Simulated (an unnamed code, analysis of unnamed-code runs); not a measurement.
# Migration in TeO2 (P4_12_12): V_O hop (2.6 Å), charge 0, part 2 of 3

Wanted: path and barrier of a jump of O in TeO2 (P4_12_12) at charge 0. The case: V_O hop (2.6 Å), in a cell of 48 host atoms with 1 O taken out.

unnamed code; plane-wave PAW DFT, LDA; nudged elastic band between two relaxed defect structures.

So far: Starting point; Relaxation of the start point, charge 0; Relaxation of the end point, charge 0.

**4. Nudged elastic band, charge 0**

5 movable images are laid between the ends on a pair-potential path, which keeps atoms from colliding in the first guess. Each image feels the true force across the path and a spring force along it. The highest image is set to climb to the top of the path.

This step: plane-wave PAW DFT, LDA; nudged elastic band between two relaxed defect structures.

The input, q0.neb/input.yaml:

```yaml
crystal:
  lattice:
    - [-4.74415802, 4.74415802, 7.37272066]
    - [4.74415802, -4.74415802, 7.37272066]
    - [4.74415802, 4.74415802, -7.37272066]
  atoms:
    - { symbol: Te, position: [0.24196039, 0.24091942, 0.98489622] }
    - { symbol: Te, position: [0.24311447, 0.74072777, 0.48602211] }
    - { symbol: Te, position: [0.74011929, 0.24537437, 0.4878731] }
    - { symbol: Te, position: [0.74548508, 0.74399485, 0.98916358] }
    - { symbol: Te, position: [0.11680121, 0.13632602, 0.50193028] }
    - { symbol: Te, position: [0.11854456, 0.62908923, -0.00011264] }
    - { symbol: Te, position: [0.61466211, 0.13007959, -0.00216682] }
    - { symbol: Te, position: [0.62166203, 0.63416318, 0.50158236] }
    - { symbol: Te, position: [0.40650639, 0.36028502, 0.49670966] }
    - { symbol: Te, position: [0.3778371, 0.86582347, -0.00419762] }
    - { symbol: Te, position: [0.88225719, 0.36881117, 0.00155041] }
    - { symbol: Te, position: [0.87966662, 0.86513435, 0.49787251] }
    - { symbol: Te, position: [0.0106858, 0.00758386, 0.01497497] }
    - { symbol: Te, position: [0.00726835, 0.50214531, 0.51268585] }
    - { symbol: Te, position: [0.50495776, 0.00838403, 0.51274785] }
    - { symbol: Te, position: [0.50676058, 0.50724006, 0.01160013] }
    - { symbol: O, position: [0.07990808, 0.02862061, 0.80350769] }
    - { symbol: O, position: [0.08160699, 0.52827122, 0.30532708] }
    - { symbol: O, position: [0.573601, 0.03574102, 0.30578285] }
    - { symbol: O, position: [0.58881049, 0.52969868, 0.81228439] }
    - { symbol: O, position: [0.47582263, 0.0233396, 0.69459085] }
    - { symbol: O, position: [0.47854297, 0.53245682, 0.19808972] }
    - { symbol: O, position: [0.97782253, 0.03510102, 0.19914414] }
    - { symbol: O, position: [0.9678994, 0.52523905, 0.69102728] }
    - { symbol: O, position: [0.220256, 0.27843491, 0.80726688] }
    - { symbol: O, position: [0.21972846, 0.77478809, 0.30468111] }
    - { symbol: O, position: [0.69864387, 0.2815871, 0.30136229] }
    - { symbol: O, position: [0.72283856, 0.77731039, 0.80778664] }
    - { symbol: O, position: [0.39809362, 0.2022625, 0.55336547] }
    - { symbol: O, position: [0.40655466, 0.71075221, 0.05794976] }
    - { symbol: O, position: [0.90617717, 0.20777113, 0.05388532] }
    - { symbol: O, position: [0.89983856, 0.70552407, 0.55248953] }
    - { symbol: O, position: [0.22949461, 0.15675182, 0.18555443] }
    - { symbol: O, position: [0.21815194, 0.66505825, 0.69235308] }
    - { symbol: O, position: [0.71952596, 0.16806487, 0.6906321] }
    - { symbol: O, position: [0.72355966, 0.66321252, 0.19200895] }
    - { symbol: O, position: [0.04310733, 0.34792464, 0.94834128] }
    - { symbol: O, position: [0.04170557, 0.84798048, 0.44726239] }
    - { symbol: O, position: [0.54183624, 0.84667598, 0.94757559] }
    - { symbol: O, position: [0.15161149, 0.35204479, 0.56635915] }
    - { symbol: O, position: [0.15286921, 0.84324795, 0.05558939] }
    - { symbol: O, position: [0.6496588, 0.34303812, 0.05080191] }
    - { symbol: O, position: [0.6604677, 0.8486274, 0.56261974] }
    - { symbol: O, position: [0.39647163, 0.09001649, 0.93191245] }
    - { symbol: O, position: [0.4057002, 0.59541452, 0.44284907] }
    - { symbol: O, position: [0.89605019, 0.1047346, 0.44335234] }
    - { symbol: O, position: [0.90356476, 0.59520715, 0.94349138] }
basis:
  ecutwfc: 420
  xc_grid: 2
hamiltonian:
  xc: lda
kpoints:
  mp_grid: { grid: [1, 1, 1], shift: [0.25, 0.25, 0.25] }
scf:
  occupations: { method: fixed }
  max_iter: 60
output:
  forces: true
neb:
  images: 5
  f_tol: 0.05
  climbing: true
  initial_path: idpp
  max_iterations: 45
  order_check: true
  final_atoms:
    - { symbol: Te, position: [0.2452481, 0.24479524, 0.98687829] }
    - { symbol: Te, position: [0.2437458, 0.74189737, 0.48866741] }
    - { symbol: Te, position: [0.74192619, 0.23795076, 0.48383227] }
[... 5 atom lines left out ...]
    - { symbol: Te, position: [0.37753966, 0.36351268, 0.49445111] }
    - { symbol: Te, position: [0.38192314, 0.86518454, 0.00015426] }
[... 2 atom lines left out ...]
    - { symbol: Te, position: [0.03500661, 0.02988691, 0.04578736] }
[... 5 atom lines left out ...]
    - { symbol: O, position: [0.5890723, 0.02018746, 0.30581899] }
    - { symbol: O, position: [0.57734674, 0.5198532, 0.7909455] }
[... 6 atom lines left out ...]
    - { symbol: O, position: [0.72381484, 0.27286692, 0.3057567] }
[... 1 atom line left out ...]
    - { symbol: O, position: [0.39352837, 0.1973023, 0.53808486] }
[... 3 atom lines left out ...]
    - { symbol: O, position: [0.5228737, 0.32290172, 0.41738009] }
[... 10 atom lines left out ...]
    - { symbol: O, position: [0.40546153, 0.10172007, 0.94508786] }
    - { symbol: O, position: [0.40182074, 0.59133214, 0.44181902] }
[... 1 atom line left out ...]
    - { symbol: O, position: [0.90361059, 0.60097978, 0.94191176] }
```

Started as:

```sh
> dft run input.yaml --threads 8 --pin off --max-ram 14131MiB --backend cpu --events-out ev --progress --plain --runs-dir out
```

Numbers of over 12 decimals in the logs are rounded to 6 here.

The log of the run:

```text
[...]
Warning: neb: disabling space-group detection — the band's intermediate images generally break the endpoint symmetry, so the full k-mesh is solved, and no spatial operation symmetrises the density, except that a semilocal band can use its path's symmetry [...]
[...]
parallel-image band execution: 5 concurrent image workers
NEB image 0
Crystal: 47 atoms, lattice volume = 663.752 Å³
Basis set: ecut = 420 eV, 13009 PW (Γ), exchange–correlation on 144×144×144 points (8 copies of the dense FFT grid, shifted against one another)
Bands: 268, of which v1, the nominal top of the filled ones, is band 221 counted from 1 (220 counted from 0)
Symmetry: 1 space group operations
k-points: 1
[...]
SCF iter   1: F=—  HF=-126417.340396 eV  |F-HF|=—  |Δ(HF+E_count)|=         —  Δρ=1.52e-2  dr2=1.40e0  ethr=1.77e-3  ⟨swp⟩=5.0  Hψ=982  notcnv=0  defer=43
[...]
SCF iter  10: F=-126416.970233 eV  HF=-126416.970233 eV  |F-HF|=5.64e-8  |Δ(HF+E_count)|=   1.03e-8  Δρ=3.35e-6  dr2=6.88e-8  ethr=2.26e-11  ⟨swp⟩=4.0  Hψ=761  notcnv=0
SCF 1 converged in 10 iterations: F = -126416.970233 eV  dr2 = 6.88e-8
[...]
NSCF: frozen V_eff on 1 k-points
NEB image 6
SCF iter   1: F=—  HF=-126417.343185 eV  |F-HF|=—  |Δ(HF+E_count)|=         —  Δρ=1.51e-2  dr2=1.39e0  ethr=1.77e-3  ⟨swp⟩=5.0  Hψ=948  notcnv=0  defer=43
[...]
SCF iter   9: F=-126416.970211 eV  HF=-126416.970211 eV  |F-HF|=3.05e-8  |Δ(HF+E_count)|=   8.96e-8  Δρ=3.85e-6  dr2=9.84e-8  ethr=2.26e-11  ⟨swp⟩=3.0  Hψ=998  notcnv=0
SCF 2 converged in 9 iterations: F = -126416.970211 eV  dr2 = 9.84e-8
[...]
NEB end point (image 0): max|allowed force component| = 1.703e-2 eV/Å (the criterion of neb.relax_end_points is 1.000e-2)
NEB end point (image 6): max|allowed force component| = 1.581e-2 eV/Å (the criterion of neb.relax_end_points is 1.000e-2)
NEB image 1
SCF iter   1: F=—  HF=-126416.469686 eV  |F-HF|=—  |Δ(HF+E_count)|=         —  Δρ=1.56e-2  dr2=1.50e0  ethr=1.77e-3  ⟨swp⟩=5.0  Hψ=974  notcnv=0  defer=45
[...]
SCF iter  10: F=-126416.071242 eV  HF=-126416.071242 eV  |F-HF|=3.59e-8  |Δ(HF+E_count)|=   4.11e-8  Δρ=3.26e-6  dr2=6.67e-8  ethr=2.26e-11  ⟨swp⟩=3.0  Hψ=917  notcnv=0
SCF 3 converged in 10 iterations: F = -126416.071242 eV  dr2 = 6.67e-8
NEB image 2
SCF iter   1: F=—  HF=-126415.347291 eV  |F-HF|=—  |Δ(HF+E_count)|=         —  Δρ=1.64e-2  dr2=1.66e0  ethr=1.77e-3  ⟨swp⟩=5.0  Hψ=1041  notcnv=0  defer=45
[...]
SCF iter  10: F=-126414.916957 eV  HF=-126414.916957 eV  |F-HF|=2.59e-8  |Δ(HF+E_count)|=   1.24e-9  Δρ=3.73e-6  dr2=9.28e-8  ethr=2.26e-11  ⟨swp⟩=4.0  Hψ=847  notcnv=0
SCF 4 converged in 10 iterations: F = -126414.916957 eV  dr2 = 9.28e-8
NEB image 3
SCF iter   1: F=—  HF=-126415.218749 eV  |F-HF|=—  |Δ(HF+E_count)|=         —  Δρ=1.69e-2  dr2=2.20e0  ethr=1.77e-3  ⟨swp⟩=5.0  Hψ=980  notcnv=0  defer=45
[...]
SCF iter  11: F=-126414.683787 eV  HF=-126414.683787 eV  |F-HF|=3.39e-8  |Δ(HF+E_count)|=   9.36e-9  Δρ=2.75e-6  dr2=5.00e-8  ethr=2.26e-11  ⟨swp⟩=4.0  Hψ=742  notcnv=0
SCF 5 converged in 11 iterations: F = -126414.683787 eV  dr2 = 5.00e-8
NEB image 4
SCF iter   1: F=—  HF=-126416.042751 eV  |F-HF|=—  |Δ(HF+E_count)|=         —  Δρ=1.58e-2  dr2=1.74e0  ethr=1.77e-3  ⟨swp⟩=5.0  Hψ=929  notcnv=0  defer=44
[...]
SCF iter  10: F=-126415.571846 eV  HF=-126415.571846 eV  |F-HF|=5.79e-8  |Δ(HF+E_count)|=   1.77e-8  Δρ=3.47e-6  dr2=7.45e-8  ethr=2.26e-11  ⟨swp⟩=4.0  Hψ=782  notcnv=0
SCF 6 converged in 10 iterations: F = -126415.571846 eV  dr2 = 7.45e-8
NEB image 5
SCF iter   1: F=—  HF=-126416.911258 eV  |F-HF|=—  |Δ(HF+E_count)|=         —  Δρ=1.52e-2  dr2=1.45e0  ethr=1.77e-3  ⟨swp⟩=6.0  Hψ=927  notcnv=0  defer=45
[...]
SCF iter  10: F=-126416.518266 eV  HF=-126416.518266 eV  |F-HF|=5.73e-8  |Δ(HF+E_count)|=   1.07e-8  Δρ=3.38e-6  dr2=7.29e-8  ethr=2.26e-11  ⟨swp⟩=4.0  Hψ=786  notcnv=0
SCF 7 converged in 10 iterations: F = -126416.518266 eV  dr2 = 7.29e-8
NEB iter   1: max|band force component| = 1.475e0 eV/Å  barrier→ = 2.2864 eV  barrier← = 2.2864 eV  Δτ_max = 0.1995 Å  (70 SCF iters)
NEB image 1
[...]
iter 1 solved again at ethr=4.00e-5 eV; its pass at ethr=3.10e-3 eV (dr2=1.77e-1 eV) is discarded
[...]
SCF iter   9: F=-126416.457625 eV  HF=-126416.457625 eV  |F-HF|=3.75e-9  |Δ(HF+E_count)|=   1.87e-7  Δρ=2.83e-6  dr2=4.75e-8  ethr=2.26e-11  ⟨swp⟩=3.0  Hψ=958  notcnv=0
SCF 8 converged in 9 iterations: F = -126416.457625 eV  dr2 = 4.75e-8
NEB image 2
[...]
SCF iter  10: F=-126415.233128 eV  HF=-126415.233128 eV  |F-HF|=6.34e-9  |Δ(HF+E_count)|=   6.82e-9  Δρ=2.42e-6  dr2=3.71e-8  ethr=2.26e-11  ⟨swp⟩=4.0  Hψ=838  notcnv=0
SCF 9 converged in 10 iterations: F = -126415.233128 eV  dr2 = 3.71e-8
NEB image 3
[...]
SCF iter  10: F=-126415.072008 eV  HF=-126415.072008 eV  |F-HF|=5.35e-8  |Δ(HF+E_count)|=   2.91e-8  Δρ=3.38e-6  dr2=7.66e-8  ethr=2.26e-11  ⟨swp⟩=4.0  Hψ=810  notcnv=0
SCF 10 converged in 10 iterations: F = -126415.072008 eV  dr2 = 7.66e-8
NEB image 4
[...]
SCF iter  10: F=-126416.050844 eV  HF=-126416.050844 eV  |F-HF|=3.07e-8  |Δ(HF+E_count)|=   1.39e-8  Δρ=2.84e-6  dr2=4.81e-8  ethr=2.26e-11  ⟨swp⟩=4.0  Hψ=797  notcnv=0
SCF 11 converged in 10 iterations: F = -126416.050844 eV  dr2 = 4.81e-8
NEB image 5
[...]
SCF iter   9: F=-126416.754570 eV  HF=-126416.754570 eV  |F-HF|=1.32e-9  |Δ(HF+E_count)|=   2.11e-7  Δρ=2.85e-6  dr2=4.73e-8  ethr=2.26e-11  ⟨swp⟩=3.0  Hψ=954  notcnv=0
SCF 12 converged in 9 iterations: F = -126416.754570 eV  dr2 = 4.73e-8
NEB iter   2: max|band force component| = 6.728e-1 eV/Å  barrier→ = 1.8982 eV  barrier← = 1.8982 eV  Δτ_max = 0.0821 Å  (48 SCF iters)
NEB image 1
[...]
SCF iter   9: F=-126416.529792 eV  HF=-126416.529792 eV  |F-HF|=4.32e-9  |Δ(HF+E_count)|=   2.38e-8  Δρ=1.65e-6  dr2=1.74e-8  ethr=2.26e-11  ⟨swp⟩=4.0  Hψ=750  notcnv=0
SCF 13 converged in 9 iterations: F = -126416.529792 eV  dr2 = 1.74e-8
NEB image 2
[...]
SCF iter   9: F=-126415.279639 eV  HF=-126415.279640 eV  |F-HF|=2.00e-8  |Δ(HF+E_count)|=   1.72e-8  Δρ=3.29e-6  dr2=7.33e-8  ethr=2.26e-11  ⟨swp⟩=3.0  Hψ=987  notcnv=0
SCF 14 converged in 9 iterations: F = -126415.279639 eV  dr2 = 7.33e-8
NEB image 3
[...]
SCF iter   9: F=-126416.375094 eV  HF=-126416.375094 eV  |F-HF|=3.22e-8  |Δ(HF+E_count)|=   9.88e-9  Δρ=3.23e-6  dr2=6.14e-8  ethr=2.26e-11  ⟨swp⟩=4.0  Hψ=844  notcnv=0
SCF 72 converged in 9 iterations: F = -126416.375094 eV  dr2 = 6.14e-8
NEB point between images 2 and 3
[...]
SCF iter  10: F=-126415.240927 eV  HF=-126415.240927 eV  |F-HF|=1.50e-8  |Δ(HF+E_count)|=   6.81e-8  Δρ=2.77e-6  dr2=4.74e-8  ethr=2.26e-11  ⟨swp⟩=3.0  Hψ=900  notcnv=0
SCF 73 converged in 10 iterations: F = -126415.240927 eV  dr2 = 4.74e-8
NEB point between images 3 and 4
[...]
SCF iter  10: F=-126415.327376 eV  HF=-126415.327376 eV  |F-HF|=3.18e-8  |Δ(HF+E_count)|=   4.37e-9  Δρ=3.39e-6  dr2=7.57e-8  ethr=2.26e-11  ⟨swp⟩=4.0  Hψ=852  notcnv=0
SCF 74 converged in 10 iterations: F = -126415.327376 eV  dr2 = 7.57e-8
NEB point between images 4 and 5
[...]
SCF iter   9: F=-126416.454373 eV  HF=-126416.454373 eV  |F-HF|=4.54e-9  |Δ(HF+E_count)|=   1.25e-7  Δρ=2.69e-6  dr2=4.04e-8  ethr=2.26e-11  ⟨swp⟩=3.0  Hψ=987  notcnv=0
SCF 75 converged in 9 iterations: F = -126416.454373 eV  dr2 = 4.04e-8
NEB point between images 5 and 6
[...]
SCF iter   9: F=-126416.918081 eV  HF=-126416.918081 eV  |F-HF|=5.82e-10  |Δ(HF+E_count)|=   5.98e-8  Δρ=2.22e-6  dr2=2.65e-8  ethr=2.26e-11  ⟨swp⟩=3.0  Hψ=898  notcnv=0
SCF 76 converged in 9 iterations: F = -126416.918081 eV  dr2 = 2.65e-8
NEB point between images 2 and 3
[...]
SCF iter   9: F=-126415.467109 eV  HF=-126415.467109 eV  |F-HF|=4.83e-8  |Δ(HF+E_count)|=   1.57e-7  Δρ=3.03e-6  dr2=8.77e-8  ethr=2.26e-11  ⟨swp⟩=3.0  Hψ=972  notcnv=0
SCF 77 converged in 9 iterations: F = -126415.467109 eV  dr2 = 8.77e-8
NEB point between images 2 and 3
[...]
SCF iter  11: F=-126415.098561 eV  HF=-126415.098561 eV  |F-HF|=3.72e-8  |Δ(HF+E_count)|=   9.14e-9  Δρ=2.86e-6  dr2=5.05e-8  ethr=2.26e-11  ⟨swp⟩=4.0  Hψ=768  notcnv=0
SCF 78 converged in 11 iterations: F = -126415.098561 eV  dr2 = 5.05e-8
NEB point between images 3 and 4
[...]
SCF iter  10: F=-126415.118537 eV  HF=-126415.118537 eV  |F-HF|=1.25e-8  |Δ(HF+E_count)|=   2.68e-8  Δρ=1.83e-6  dr2=2.85e-8  ethr=2.26e-11  ⟨swp⟩=4.0  Hψ=758  notcnv=0
SCF 79 converged in 10 iterations: F = -126415.118537 eV  dr2 = 2.85e-8
NEB point between images 3 and 4
[...]
SCF iter  11: F=-126415.625790 eV  HF=-126415.625790 eV  |F-HF|=3.52e-9  |Δ(HF+E_count)|=   1.62e-8  Δρ=1.32e-6  dr2=1.18e-8  ethr=2.26e-11  ⟨swp⟩=4.0  Hψ=768  notcnv=0
SCF 80 converged in 11 iterations: F = -126415.625790 eV  dr2 = 1.18e-8
NEB iter   9: max|band force component| = 3.657e-2 eV/Å  barrier→ = 1.9184 eV  barrier← = 1.9184 eV  CI = image 3  Δτ_max = 0.0000 Å  (396 SCF iters)
SCF converged after 8 iterations
Free energy (F): -126415.051818 eV
[...]
Internal energy: -126415.051818 eV  (E = F + TS)
E sigma→0 (E₀):  -126415.051818 eV
Fermi energy:    10.243196 eV
[...]
--- Forces (eV/Å), atoms counted from 1 ---
  atom   1  Te     0.01649793    -0.00494169     0.00189204
  atom   2  Te    -0.00952249     0.00248623     0.00588146
  atom   3  Te     0.01127180    -0.00307375    -0.01135940
  [... 5 atoms left out ...]
  atom   9  Te    -0.01354685     0.00550188    -0.00168996
  [... 3 atoms left out ...]
  atom  13  Te    -0.00593389    -0.01894688     0.00745599
  [... 5 atoms left out ...]
  atom  19  O      0.00539394     0.00404117    -0.00726666
  [... 7 atoms left out ...]
  atom  27  O      0.00513273     0.00131636     0.00202889
  [... 1 atom left out ...]
  atom  29  O      0.00816824    -0.00962755     0.02920246
  [... 3 atoms left out ...]
  atom  33  O      0.00854605     0.01010830     0.00413228
  [... 10 atoms left out ...]
  atom  44  O     -0.00224737    -0.00268031    -0.00604657
  atom  45  O      0.00553183    -0.00492213    -0.00321416
  [... 2 atoms left out ...]
  max |Σ_I F_I| component: 2.77e-5 eV/Å
--- Band table (eV) ---
[...]
this run last wrote the band of iteration 9 to <dir>
--- NEB band (7 images, 9 band iterations, 765 SCF iterations) ---
  forward barrier  = 1.918415 eV
  backward barrier = 1.918393 eV
  climbing image's point = a first-order saddle point (lowest curvatures found: -7.17 and 0.33 eV/Å²)
  energies are F+E_penalty+E_count in eV, relative to image 0
  image     s (Å)  Δ vs image 0  max|band force component| (eV/Å)
      0    0.0000      0.000000                                 —
      1    0.4692      0.158230                          2.840e-2
      2    0.9385      1.217468                          3.399e-2
  *   3    1.4080      1.918415                          3.657e-2
      4    1.9927      1.040887                          2.582e-2
      5    2.5775      0.163214                          3.125e-2
      6    3.1621      0.000022                                 —
  saddle-point geometry (image 3):
  cell:  # Å, volume = 663.7523 Å³
    - [-4.74415802, 4.74415802, 7.37272066]
    - [4.74415802, -4.74415802, 7.37272066]
    - [4.74415802, 4.74415802, -7.37272066]
  atoms:
    - { symbol: Te, position: [0.247374, 0.245063, 0.985011] }
    - { symbol: Te, position: [0.243505, 0.743500, 0.487960] }
    - { symbol: Te, position: [0.749542, 0.238797, 0.484960] }
    - { symbol: Te, position: [0.750453, 0.747150, 0.990993] }
    - { symbol: Te, position: [0.121870, 0.130941, 0.497546] }
    - { symbol: Te, position: [0.124349, 0.631844, 0.003503] }
    - { symbol: Te, position: [0.618023, 0.128609, -0.005083] }
    - { symbol: Te, position: [0.617159, 0.635311, 0.503970] }
    - { symbol: Te, position: [0.389110, 0.381613, 0.519635] }
    - { symbol: Te, position: [0.383085, 0.869009, 0.004469] }
    - { symbol: Te, position: [0.881089, 0.369765, 0.000763] }
    - { symbol: Te, position: [0.882703, 0.868637, 0.506921] }
    - { symbol: Te, position: [0.020697, 0.014346, 0.024748] }
    - { symbol: Te, position: [0.004181, 0.506919, 0.511741] }
    - { symbol: Te, position: [0.502356, 0.011409, 0.512560] }
    - { symbol: Te, position: [0.511149, 0.508326, 0.017138] }
    - { symbol: O, position: [0.088600, 0.030836, 0.810687] }
    - { symbol: O, position: [0.084292, 0.529272, 0.308322] }
    - { symbol: O, position: [0.591359, 0.025275, 0.308806] }
    - { symbol: O, position: [0.607036, 0.519614, 0.814649] }
    - { symbol: O, position: [0.472850, 0.025687, 0.693175] }
    - { symbol: O, position: [0.476506, 0.524411, 0.194304] }
    - { symbol: O, position: [0.962354, 0.011431, 0.182241] }
    - { symbol: O, position: [0.975963, 0.513873, 0.690271] }
    - { symbol: O, position: [0.223414, 0.279974, 0.801165] }
    - { symbol: O, position: [0.221061, 0.781099, 0.309109] }
    - { symbol: O, position: [0.709942, 0.275899, 0.300835] }
    - { symbol: O, position: [0.703144, 0.772291, 0.795822] }
    - { symbol: O, position: [0.394073, 0.212581, 0.564823] }
    - { symbol: O, position: [0.407061, 0.710445, 0.061475] }
    - { symbol: O, position: [0.903249, 0.212236, 0.057575] }
    - { symbol: O, position: [0.902550, 0.709774, 0.563162] }
    - { symbol: O, position: [0.350401, 0.216879, 0.274192] }
    - { symbol: O, position: [0.219703, 0.664531, 0.697695] }
    - { symbol: O, position: [0.717812, 0.168287, 0.693067] }
    - { symbol: O, position: [0.726234, 0.667153, 0.203415] }
    - { symbol: O, position: [0.037605, 0.347041, 0.941556] }
    - { symbol: O, position: [0.041017, 0.848232, 0.449618] }
    - { symbol: O, position: [0.537431, 0.838626, 0.941238] }
    - { symbol: O, position: [0.142361, 0.335916, 0.531072] }
    - { symbol: O, position: [0.160703, 0.843493, 0.054041] }
    - { symbol: O, position: [0.652260, 0.343753, 0.052096] }
    - { symbol: O, position: [0.645730, 0.843733, 0.547909] }
    - { symbol: O, position: [0.402373, 0.096999, 0.938209] }
    - { symbol: O, position: [0.397644, 0.592201, 0.434296] }
    - { symbol: O, position: [0.905707, 0.107998, 0.456431] }
    - { symbol: O, position: [0.909222, 0.606685, 0.946273] }
```

Run time: 7.3 min. Hardware: 8 threads of Arm Neoverse V2, shared host; peak memory 4.7 GiB.

In the SCF lines HF is the Harris–Foulkes energy and dr2 the Hartree energy of the density residual, in eV; the loop may stop once dr2 is under the threshold and the program's other checks hold. Hψ counts applications of the Hamiltonian.

The path, image by image:

| image | path (Å) | energy (eV) | O33: x, y, z (Å) |
| --- | --- | --- | --- |
| 0 | 0.000 | 0.0000 | 0.535, 1.225, 1.480 |
| 1 | 0.469 | 0.1582 | 0.539, 1.372, 1.569 |
| 2 | 0.939 | 1.2175 | 0.577, 1.653, 1.871 |
| 3 | 1.408 | 1.9184 | 0.667, 1.934, 2.161 |
| 4 | 1.993 | 1.0409 | 0.706, 2.329, 2.504 |
| 5 | 2.577 | 0.1632 | 0.788, 2.719, 2.839 |
| 6 | 3.162 | 0.0000 | 1.031, 2.929, 3.158 |

This step gave:

```
free energy      : -126415.0518 eV
barrier forward  : 1.918 eV
barrier backward : 1.918 eV
end less start   : 2.25e-5 eV
hop length       : 2.443 Å
```

Track of the atom that was set to move:

| image | x (Å) | y (Å) | z (Å) | nearest neighbour | distance (Å) |
| --- | --- | --- | --- | --- | --- |
| 0 | 0.535 | 1.225 | 1.48 | Te | 1.909 |
| 1 | 0.539 | 1.372 | 1.569 | Te | 1.952 |
| 2 | 0.577 | 1.653 | 1.871 | Te | 1.973 |
| 3 | 0.667 | 1.934 | 2.161 | Te | 1.877 |
| 4 | 0.706 | 2.329 | 2.504 | Te | 1.853 |
| 5 | 0.788 | 2.719 | 2.839 | Te | 1.891 |
| 6 | 1.031 | 2.929 | 3.158 | Te | 1.903 |

The band met its tolerance of 0.05 eV/Å after 9 iterations, with image 3 on top (the start counts as 0). O33, which moves farthest between the ends, has 2 Te at 1.91 to 2.16 Å nearest at the start and 1 Te at 1.88 Å at the top. In at least one step between neighbouring images a covalent bond changes partner or an atom goes far. The images sample such a step coarsely, so the top may lie higher.

(Part 2 of 3 ends here.)

[Logs are printed without paths, hosts, clocks, repeated set-up lines and the standing remarks that a program may print on its own settings, such as how far it seeks lower states.]

[Hosts, paths, dates, database ids (printed as entryN), source tags and the programs' standing remarks are cut or masked in the printed files.]
